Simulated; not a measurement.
# Band gap of Cs2AgBiBr6 (Fm-3m) from density functionals to GW, part 2 of 2

Aim: the gap of Cs2AgBiBr6 (Fm-3m) at several levels of theory on one structure, with the time that each takes.

Density functionals, hybrids and G0W0, plane waves, PAW. Known limits of the many-body steps: finite bands, screening cutoff and k mesh; no spin-orbit coupling in G0W0; d shells not analysed; screening cutoff under 40 eV in some runs.

So far. Step 5 (PBE+SOC on the 4×4×4 mesh): Over mesh and listed points the gap is 1.045 eV, from k = (0.500, 0.000, 0.500) to k = (0.500, 0.500, 0.500). The least direct gap found is 1.776 eV, at k = (0.500, 0.000, 0.500). PBE+SOC against PBE: 1.045 − 1.264 = −0.219 eV, with the same mesh, set of files (read in its fully relativistic form for the spin-orbit run) and cutoff, and both edges at the same k points.

In doubt: one-shot GW on d or f shells is unsure (steps 9, 10, 11), so the values of those runs are not to be relied on; masses and optical values from hybrid runs of this build are listed as unsure (steps 10, 11), which bears on the screening that GW takes from such a start.

## Step 7: PBE0 on the 2×2×2 mesh

PBE0 mixes in a quarter of exact exchange at all distances.

This step: DFT, PBE0, plane waves, PAW.

input.yaml

```yaml
crystal:
  lattice:
    - [0.0, 5.6161, 5.6161]
    - [5.6161, 0.0, 5.6161]
    - [5.6161, 5.6161, 0.0]
  atoms:
    - { symbol: Cs, position: [0.25, 0.25, 0.25] }
    - { symbol: Cs, position: [0.75, 0.75, 0.75] }
    - { symbol: Ag, position: [0.5, 0.5, 0.5] }
    - { symbol: Bi, position: [0.0, 0.0, 0.0] }
    - { symbol: Br, position: [0.25055, 0.74945, 0.25055] }
    - { symbol: Br, position: [0.25055, 0.74945, 0.74945] }
    - { symbol: Br, position: [0.74945, 0.25055, 0.74945] }
    - { symbol: Br, position: [0.74945, 0.25055, 0.25055] }
    - { symbol: Br, position: [0.25055, 0.25055, 0.74945] }
    - { symbol: Br, position: [0.74945, 0.74945, 0.25055] }
kpoints:
  mp_grid: { grid: [2, 2, 2] }
  band_path:
    path:
      - [0.0, 0.0, 0.0]
      - [0.5, 0.0, 0.5]
      - [0.625, 0.25, 0.625]
      - [0.375, 0.375, 0.75]
      - [0.5, 0.5, 0.5]
      - [0.5, 0.25, 0.75]
      - [0.5, 0.4, 0.6]
    npoints: 1
hamiltonian:
  xc: pbe0
scf:
  occupations: { method: fixed }
  n_extra_bands: 7
output:
  eigenvalues: true
```

Command:

```console
$ dft run input.yaml --threads 3 --pin off --max-ram 92160MiB --backend cuda --events-out ev --progress --plain --runs-dir out --devices 1 --max-vram 13GiB  # rebuilt from the run's record
```

Numbers of over 12 decimals in the logs are rounded to 6 here.

What it wrote:

```text
[...]
GPUs: using 1 of 1 available (devices: 1).
[...]
GPU FFT provider: cuFFT
GPU libraries: cuBLAS 13.8.2, cuFFT 12.4.0, cuSOLVER 12.3.4
Crystal: 10 atoms, lattice volume = 354.270 Å³
Basis set: ecut = 420 eV, 6879 PW (Γ)
Bands: 54, of which v1, the nominal top of the filled ones, is band 47 counted from 1 (46 counted from 0)
Symmetry: 48 space group operations
[...]
k-points: 3 of 8
[...]
Free energy (F): -48061.287743 eV
Frozen-core exchange: fock
[...]
Internal energy: -48061.287743 eV  (E = F + TS)
E sigma→0 (E₀):  -48061.287743 eV
Fermi energy:    3.485599 eV
[...]
--- Band table (eV) ---
  k-point 0: bands = [... 43 lower, 1.9864, 1.9864, 2.5584, 2.5584, 7.3022, 7.3022, 7.3022, 8.7138, ... 3 higher]
  k-point 1: bands = [... 43 lower, 1.6954, 1.9158, 1.9158, 2.1193, 6.2923, 8.7593, 8.7593, 10.0702, ... 3 higher]
  k-point 2: bands = [... 43 lower, 1.5265, 1.9712, 2.5508, 3.4856, 7.8400, 7.8400, 8.2406, 9.8145, ... 3 higher]
```

It took 23 s on 1 × NVIDIA H100 80GB HBM3 (shared by 6 runs) with 3 threads of AMD EPYC 7R13 (Zen 3), shared host; peak memory 1.3 GiB; 32 s of CPU time.

This step gave:

```
gap                     : 2.807 eV
valence top at          : X
conduction bottom at    : L
least direct gap        : 3.925 eV
exact-exchange fraction : 0.25
```

Over mesh and listed points the gap is 2.807 eV, from k = (0.500, 0.000, 0.500) to k = (0.500, 0.500, 0.500). The least direct gap found is 3.925 eV, at k = (0.500, 0.400, 0.600). PBE0 against HSE06: 2.807 − 2.138 = +0.669 eV, with the same mesh, files and cutoff, and both edges at the same k points.

## Step 8: DDH-PBE0 on the 2×2×2 mesh

The input asks for a share of exact exchange of one over the crystal's ε∞, which the program works out first.

This step: DFT, dielectric-dependent PBE0 (fraction 1/eps_inf of PBE), plane waves, PAW.

Edit input.yaml of step 7 so:

```diff
@@ -16,2 +16,3 @@
     - { symbol: Br, position: [0.74945, 0.74945, 0.25055] }
+  host: atoms
 kpoints:
@@ -29,3 +30,6 @@
 hamiltonian:
-  xc: pbe0
+  xc:
+    exchange: pbe
+    correlation: pbe
+    exx: { coeff: inverse_dielectric }
 scf:
@@ -35 +39,5 @@
   eigenvalues: true
+  write_density: true
+  write_potential: true
+  elf: true
+  volumetric_format: npy
```

What it wrote:

```text
[...]
the fraction of exact exchange is that of a crystal of Cs2Ag1Bi1Br6
GPUs: using 1 of 1 available (devices: 1).
[...]
a weight of exact exchange comes from the crystal, and the text's number only plans the run
Solving k-mesh 2×2×2 for the fraction of exact exchange
[...]
Free energy (F): -48056.621134 eV
Frozen-core exchange: fock
[...]
Internal energy: -48056.621134 eV  (E = F + TS)
E sigma→0 (E₀):  -48056.621134 eV
Fermi energy:    3.690622 eV
[...]
--- Band table (eV) ---
  k-point 0: bands = [... 43 lower, 2.2429, 2.2429, 2.8134, 2.8134, 7.1836, 7.1836, 7.1836, 8.5785, ... 3 higher]
  k-point 1: bands = [... 43 lower, 1.9501, 2.1789, 2.1789, 2.3168, 6.1645, 8.6314, 8.6314, 9.9263, ... 3 higher]
  k-point 2: bands = [... 43 lower, 1.8071, 2.2273, 2.8061, 3.6906, 7.7155, 7.7155, 8.1104, 9.6058, ... 3 higher]
```

It took 44 s on 1 × NVIDIA H100 80GB HBM3 (shared by 6 runs) with 3 threads; peak memory 2 GiB.

This step gave:

```
gap                     : 2.474 eV
valence top at          : X
conduction bottom at    : L
least direct gap        : 3.588 eV
exact-exchange fraction : 0.1986
```

Over mesh and listed points the gap is 2.474 eV, from k = (0.500, 0.000, 0.500) to k = (0.500, 0.500, 0.500). The least direct gap found is 3.588 eV, at k = (0.500, 0.400, 0.600). DDH-PBE0 against PBE0: 2.474 − 2.807 = −0.333 eV, with the same mesh, files and cutoff, and both edges at the same k points.

## Step 9: G0W0@PBE, 2×2×2 mesh, 1057 empty bands, screening to 120 eV

G0W0 replaces the xc potential by a self-energy built once from the orbitals of the start. Levels are corrected in the window of bands that the input names, at points of the mesh.

This step: G0W0 on PBE, plane waves, PAW.

input.yaml

```yaml
crystal:
  lattice:
    - [0.0, 5.6161, 5.6161]
    - [5.6161, 0.0, 5.6161]
    - [5.6161, 5.6161, 0.0]
  atoms:
    - { symbol: Cs, position: [0.25, 0.25, 0.25] }
    - { symbol: Cs, position: [0.75, 0.75, 0.75] }
    - { symbol: Ag, position: [0.5, 0.5, 0.5] }
    - { symbol: Bi, position: [0.0, 0.0, 0.0] }
    - { symbol: Br, position: [0.25055, 0.74945, 0.25055] }
    - { symbol: Br, position: [0.25055, 0.74945, 0.74945] }
    - { symbol: Br, position: [0.74945, 0.25055, 0.74945] }
    - { symbol: Br, position: [0.74945, 0.25055, 0.25055] }
    - { symbol: Br, position: [0.25055, 0.25055, 0.74945] }
    - { symbol: Br, position: [0.74945, 0.74945, 0.25055] }
kpoints:
  mp_grid: { grid: [2, 2, 2] }
hamiltonian:
  xc: pbe
scf:
  occupations: { method: fixed }
gw:
  n_empty_bands: 1057
  ecut_chi: 120.0
  qp_bands: [v3, c3]
  qp_kpoints: band_edges
  screening: { model: contour_deformation }
```

What it wrote:

```text
GPUs: using 1 of 1 available (devices: 1).
[...]
GPU FFT provider: cuFFT
GPU libraries: cuBLAS 13.8.2, cuFFT 12.4.0, cuSOLVER 12.3.4
Crystal: 10 atoms, lattice volume = 354.270 Å³
Basis set: ecut = 420 eV, 6879 PW (Γ)
Bands: 57, of which v1, the nominal top of the filled ones, is band 47 counted from 1 (46 counted from 0)
Symmetry: 48 space group operations
[...]
k-points: 3 of 8
[...]
1    46      3.1829   -23.2056     3.1310   -19.1260  0.7392     2.2056     2.2343  root
[...]
2    47      4.4673   -24.3395     2.2863   -21.3670  0.7549     3.7712     3.7810  root
     2    48      7.2559   -10.3862    -3.6214   -14.3640  0.7676     7.6151     7.6122  root
     2    49      7.2559   -10.3862    -3.6214   -14.3640  0.7676     7.6151     7.6122  root
     2    50      7.6269   -10.8628    -3.7294   -14.9798  0.7589     8.0185     8.0144  root
[key lines of the parts left out:]
SCF converged after 6 iterations
Free energy (F): -48038.831664 eV
Fermi energy:    4.467299 eV
```

Run time: 13 s. Hardware: 1 × NVIDIA H100 80GB HBM3 (shared by 6 runs) with 3 threads; peak memory 2.3 GiB.

Numbers from this step:

```yaml
bands_summed: 1104
rpa_eps_infinity_on_this_mesh_eigenvalues: 5.805, 5.805, 5.805
plane_waves_in_the_screening_matrix: 1067
g0w0_gap_over_the_corrected_points: 2.225 eV
k_of_the_valence_top: 0, -0.5, -0.5
k_of_the_conduction_bottom: 0, 0, -0.5
starting_gap_on_the_mesh: 1.234 eV
z_at_the_valence_top: 0.7549
z_at_the_conduction_bottom: 0.7815
least_direct_g0w0_gap_over_the_corrected_points: 3.748 eV
```

Over all 3 irreducible mesh points the G0W0 gap is 2.225 eV, from k = (0.000, -0.500, -0.500) to k = (0.000, 0.000, -0.500). The PBE gap of this run on the mesh is 1.234 eV. The two states that bound the G0W0 gap lie that far apart at the start, so the correction of the gap is 2.225 − 1.234 = +0.991 eV.

## Step 10: G0W0@HSE06, 2×2×2 mesh, 1057 empty bands, screening to 120 eV

This step: G0W0 on HSE06, plane waves, PAW.

Edit input.yaml of step 9 so:

```diff
@@ -19,3 +19,3 @@
 hamiltonian:
-  xc: pbe
+  xc: hse06
 scf:
```

What it wrote:

```text
GPUs: using 1 of 1 available (devices: 1).
[...]
GPU FFT provider: cuFFT
GPU libraries: cuBLAS 13.8.2, cuFFT 12.4.0, cuSOLVER 12.3.4
Crystal: 10 atoms, lattice volume = 354.270 Å³
Basis set: ecut = 420 eV, 6879 PW (Γ)
Bands: 57, of which v1, the nominal top of the filled ones, is band 47 counted from 1 (46 counted from 0)
Symmetry: 48 space group operations
[...]
k-points: 3 of 8
[...]
1    45      2.2994   -22.3216     2.5848   -19.2591  0.7755     1.8175     1.8217  root
     1    46      2.2994   -22.3216     2.5848   -19.2591  0.7755     1.8175     1.8217  root
[...]
2    47      3.8291   -23.3556     1.8179   -21.2160  0.7930     3.5060     3.5074  root
     2    48      7.4998   -10.1067    -3.4645   -13.9110  0.8033     7.8412     7.8396  root
     2    49      7.4998   -10.1067    -3.4645   -13.9110  0.8033     7.8412     7.8396  root
     2    50      7.8918   -10.5826    -3.5465   -14.4877  0.7975     8.2524     8.2505  root
[key lines of the parts left out:]
Free energy (F): -48067.529885 eV
Fermi energy:    3.829137 eV
```

The job ended after 79 s (1 × NVIDIA H100 80GB HBM3 (shared by 6 runs) with 3 threads; peak memory 2.4 GiB).

This step gave:

- bands summed: 1104
- RPA ε∞ on this mesh (eigenvalues): 4.200, 4.200, 4.200
- plane waves in the screening matrix: 1067
- G0W0 gap over the corrected points: 2.753 eV
- k of the valence top: 0, -0.5, -0.5
- k of the conduction bottom: 0, 0, -0.5
- starting gap on the mesh: 2.138 eV
- Z at the valence top: 0.7930
- Z at the conduction bottom: 0.8134
- least direct G0W0 gap over the corrected points: 4.278 eV

Over all 3 irreducible mesh points the G0W0 gap is 2.753 eV, from k = (0.000, -0.500, -0.500) to k = (0.000, 0.000, -0.500). The HSE06 gap of this run on the mesh is 2.138 eV. The two states that bound the G0W0 gap lie that far apart at the start, so the correction of the gap is 2.753 − 2.138 = +0.615 eV. G0W0@HSE06 against G0W0@PBE with 1104 bands: 2.753 − 2.225 = +0.528 eV, with the same mesh, files and cutoffs, and both edges at the same k points.

## Step 11: G0W0@PBE0, 2×2×2 mesh, 1057 empty bands, screening to 120 eV

This step: G0W0 on PBE0, plane waves, PAW.

Edit input.yaml of step 10 so:

```diff
@@ -19,3 +19,3 @@
 hamiltonian:
-  xc: hse06
+  xc: pbe0
 scf:
```

What it wrote:

```text
GPUs: using 1 of 1 available (devices: 1).
[...]
GPU FFT provider: cuFFT
GPU libraries: cuBLAS 13.8.2, cuFFT 12.4.0, cuSOLVER 12.3.4
Crystal: 10 atoms, lattice volume = 354.270 Å³
Basis set: ecut = 420 eV, 6879 PW (Γ)
Bands: 57, of which v1, the nominal top of the filled ones, is band 47 counted from 1 (46 counted from 0)
Symmetry: 48 space group operations
[...]
k-points: 3 of 8
[...]
1    45      1.9158   -22.3419     2.4391   -19.6532  0.7927     1.6653     1.6662  root
     1    46      1.9158   -22.3419     2.4391   -19.6532  0.7927     1.6653     1.6662  root
[...]
2    47      3.4856   -23.3327     1.7110   -21.5215  0.8082     3.3853     3.3854  root
     2    48      7.8400   -10.0737    -3.3546   -13.5334  0.8189     7.9452     7.9451  root
     2    49      7.8400   -10.0737    -3.3546   -13.5334  0.8189     7.9452     7.9451  root
     2    50      8.2407   -10.5517    -3.4296   -14.1029  0.8140     8.3624     8.3622  root
[key lines of the parts left out:]
Free energy (F): -48061.287743 eV
Fermi energy:    3.485603 eV
```

Elapsed: 75 s, on 1 × NVIDIA H100 80GB HBM3 (shared by 6 runs) with 3 threads; peak memory 2.4 GiB; 1.9 min of CPU time.

This step gave:

```yaml
bands_summed: 1104
rpa_eps_infinity_on_this_mesh_eigenvalues: 3.805, 3.805, 3.805
plane_waves_in_the_screening_matrix: 1067
g0w0_gap_over_the_corrected_points: 2.969 eV
k_of_the_valence_top: 0, -0.5, -0.5
k_of_the_conduction_bottom: 0, 0, -0.5
starting_gap_on_the_mesh: 2.807 eV
z_at_the_valence_top: 0.8082
z_at_the_conduction_bottom: 0.8275
least_direct_g0w0_gap_over_the_corrected_points: 4.498 eV
```

Over all 3 irreducible mesh points the G0W0 gap is 2.969 eV, from k = (0.000, -0.500, -0.500) to k = (0.000, 0.000, -0.500). The PBE0 gap of this run on the mesh is 2.807 eV. The two states that bound the G0W0 gap lie that far apart at the start, so the correction of the gap is 2.969 − 2.807 = +0.162 eV. G0W0@PBE0 against G0W0@HSE06 with 1104 bands: 2.969 − 2.753 = +0.216 eV, with the same mesh, files and cutoffs, and both edges at the same k points. The program's warnings for this run: coarse exchange mesh.

## Step 12: All levels together

Each gap is the least one over the points named; times are wall times on shared hosts, not benchmarks. A G0W0 time includes the run's own self-consistent start. Runs with listed points see these and the mesh alone, so an edge that moves elsewhere is missed. Rows marked * are further runs, not shown as steps, whose inputs differ from the G0W0 step on the same start in the columns given; solver thresholds can differ too. Symmetry makes (0.500, 0.000, 0.500) and (0.000, -0.500, -0.500) one point. Symmetry makes (0.500, 0.500, 0.500) and (0.000, 0.000, -0.500) one point.

| level | mesh | files, cutoff | bands summed, screening | points | gap (eV) | valence top | conduction bottom | least direct gap (eV) | time |
| --- | --- | --- | --- | --- | --- | --- | --- | --- | --- |
| LDA | 4×4×4 | soft_2 PAW, 420 eV | - | mesh and listed points | 1.102 | (0.500, 0.000, 0.500) | (0.500, 0.500, 0.500) | 2.198 | 8.5 s |
| PBEsol | 4×4×4 | soft_2 PAW, 420 eV | - | mesh and listed points | 1.169 | (0.500, 0.000, 0.500) | (0.500, 0.500, 0.500) | 2.262 | 6.1 s |
| PBE | 4×4×4 | soft_2 PAW, 420 eV | - | mesh and path | 1.264 | (0.500, 0.000, 0.500) | (0.500, 0.500, 0.500) | 2.343 | 6.5 s |
| PBE+SOC | 4×4×4 | soft_2 PAW, 420 eV | - | mesh and listed points | 1.045 | (0.500, 0.000, 0.500) | (0.500, 0.500, 0.500) | 1.776 | 11 s |
| HSE06 | 2×2×2 | soft_2 PAW, 420 eV | - | mesh and listed points | 2.138 | (0.500, 0.000, 0.500) | (0.500, 0.500, 0.500) | 3.254 | 21 s |
| PBE0 | 2×2×2 | soft_2 PAW, 420 eV | - | mesh and listed points | 2.807 | (0.500, 0.000, 0.500) | (0.500, 0.500, 0.500) | 3.925 | 23 s |
| DDH-PBE0 | 2×2×2 | soft_2 PAW, 420 eV | - | mesh and listed points | 2.474 | (0.500, 0.000, 0.500) | (0.500, 0.500, 0.500) | 3.588 | 44 s |
| G0W0@PBE* | 2×2×2 | soft_2 PAW, 420 eV | 220, 36 eV | all 3 irreducible mesh points | 2.257 | (0.000, -0.500, -0.500) | (0.000, 0.000, -0.500) | 3.711 | 9.6 s |
| G0W0@PBE* | 2×2×2 | soft_2 PAW, 420 eV | 538, 72 eV | all 3 irreducible mesh points | 2.152 | (0.000, -0.500, -0.500) | (0.000, 0.000, -0.500) | 3.684 | 12 s |
| G0W0@PBE | 2×2×2 | soft_2 PAW, 420 eV | 1104, 120 eV | all 3 irreducible mesh points | 2.225 | (0.000, -0.500, -0.500) | (0.000, 0.000, -0.500) | 3.748 | 13 s |
| G0W0@HSE06 | 2×2×2 | soft_2 PAW, 420 eV | 1104, 120 eV | all 3 irreducible mesh points | 2.753 | (0.000, -0.500, -0.500) | (0.000, 0.000, -0.500) | 4.278 | 79 s |
| G0W0@PBE0 | 2×2×2 | soft_2 PAW, 420 eV | 1104, 120 eV | all 3 irreducible mesh points | 2.969 | (0.000, -0.500, -0.500) | (0.000, 0.000, -0.500) | 4.498 | 75 s |

## Step 13: What came out

```json
{
  "LDA, over mesh and listed points": "1.102 eV",
  "PBEsol, over mesh and listed points": "1.169 eV",
  "PBE, over mesh and path": "1.264 eV",
  "PBE+SOC, over mesh and listed points": "1.045 eV",
  "HSE06, over mesh and listed points": "2.138 eV",
  "PBE0, over mesh and listed points": "2.807 eV",
  "DDH-PBE0, over mesh and listed points": "2.474 eV",
  "G0W0@PBE (1104 bands, 2×2×2), over all 3 irreducible mesh points": "2.225 eV",
  "G0W0@HSE06, over all 3 irreducible mesh points": "2.753 eV",
  "G0W0@PBE0, over all 3 irreducible mesh points": "2.969 eV",
  "known limits": "finite bands, screening cutoff and k mesh; no spin-orbit coupling in G0W0; d shells not analysed; screening cutoff under 40 eV in some runs"
}
```

The rows run from 1.045 eV (PBE+SOC) to 2.969 eV (G0W0@PBE0). They differ in mesh, bands and screening cutoff of G0W0 and the points over which the gap was sought as well as in level, so only pairs that share these are like for like. PBEsol against LDA: 1.169 − 1.102 = +0.067 eV, with the same mesh, files and cutoff, and both edges at the same k points. PBE against PBEsol: 1.264 − 1.169 = +0.095 eV, with the same mesh, files and cutoff, and both edges at the same k points. PBE+SOC against PBE: 1.045 − 1.264 = −0.219 eV, with the same mesh, set of files (read in its fully relativistic form for the spin-orbit run) and cutoff, and both edges at the same k points. The spin-orbit run sees mesh and listed points alone, so its gap is an upper bound: the coupling can move an edge off these points, and the change over the zone, its sign included where it is small, is not known. PBE0 against HSE06: 2.807 − 2.138 = +0.669 eV, with the same mesh, files and cutoff, and both edges at the same k points. DDH-PBE0 against PBE0: 2.474 − 2.807 = −0.333 eV, with the same mesh, files and cutoff, and both edges at the same k points. G0W0@HSE06 against G0W0@PBE with 1104 bands: 2.753 − 2.225 = +0.528 eV, with the same mesh, files and cutoffs, and both edges at the same k points. G0W0@PBE0 against G0W0@HSE06 with 1104 bands: 2.969 − 2.753 = +0.216 eV, with the same mesh, files and cutoffs, and both edges at the same k points. The dielectric-dependent hybrid took 0.199 of exact exchange, against 0.25 in PBE0. G0W0@PBE (1104 bands, 2×2×2) moves the gap of its own start on the mesh by 2.225 − 1.234 = +0.991 eV, between the same two levels. Both edges that PBE shows over mesh and path lie at k points where levels were corrected. Levels at other points were not corrected, so a lower G0W0 gap elsewhere in the zone is not ruled out. G0W0@HSE06 moves the gap of its own start on the mesh by 2.753 − 2.138 = +0.615 eV, between the same two levels. Both edges that HSE06 shows over mesh and listed points lie at k points where levels were corrected. Levels at other points were not corrected, so a lower G0W0 gap elsewhere in the zone is not ruled out. G0W0@PBE0 moves the gap of its own start on the mesh by 2.969 − 2.807 = +0.162 eV, between the same two levels. Both edges that PBE0 shows over mesh and listed points lie at k points where levels were corrected. Levels at other points were not corrected, so a lower G0W0 gap elsewhere in the zone is not ruled out. What spin-orbit coupling does to the G0W0 levels was not computed, so no sum with the G0W0 gap is formed. For G0W0@PBE: from 220 bands and 36 eV to 1104 bands and 120 eV the gap moves by 2.225 − 2.257 = −0.032 eV (rung by rung 2.257, 2.152, 2.225 eV); bands and screening cutoff rise together, so their parts are not told apart. The gap turns back along the series (2.257, 2.152, 2.225 eV), so no line is drawn and the limit is not known. The other G0W0 rows are shown at one basis each (1104 bands), so their distance from the limit is not known here. For G0W0@PBE0: the program's warnings for this run: coarse exchange mesh. The G0W0 runs are scalar-relativistic. One-shot GW is known to converge slowly in bands for compounds with shallow d shells. The cell holds Ag; the filling of the d shell and its place against the gap were not analysed here. No pair of G0W0 runs that differ in the mesh alone is shown (2×2×2 is a supercell whose nearest images lie 16 Å apart), so the error from the mesh is not known here. G0W0@PBE runs of this series with other atomic data on the same mesh, not shown as steps, give 2.265 eV (hard PAW, 680 eV, 1648 bands, screening to 156 eV); where bands and cutoffs differ too, the part of the files is not isolated. A screening cutoff under 40 eV is crude: G0W0@PBE with 220 bands at 36 eV.

[Paths, hosts, dates, memory and timing lines, banners, echoed tables and standing remarks are left out of the program output.]

[Logs are printed without paths, hosts, clocks, repeated set-up lines and the standing remarks that a program may print on its own settings, such as how far it seeks lower states.]

[Runs of the session that timed out or met a known fault of the program may be left out.]

[Cells called generated may have been cut or substituted from an entry of the Crystallography Open Database or the Materials Project.]

[Hosts, paths, dates, database ids (printed as entryN), source tags and the programs' standing remarks are cut or masked in the printed files.]

[Where an RPA ε∞ is given, it is that of the G0W0 mesh and is not shown converged in it. Names of k-points follow the symmetry that the program found, which can be lower than the space group named. Band edges on a path are those of the sampled points; other points can move an edge, and change direct to indirect where valleys lie close.]

[Hybrid gaps are those of their k-mesh and are not shown converged in it.]
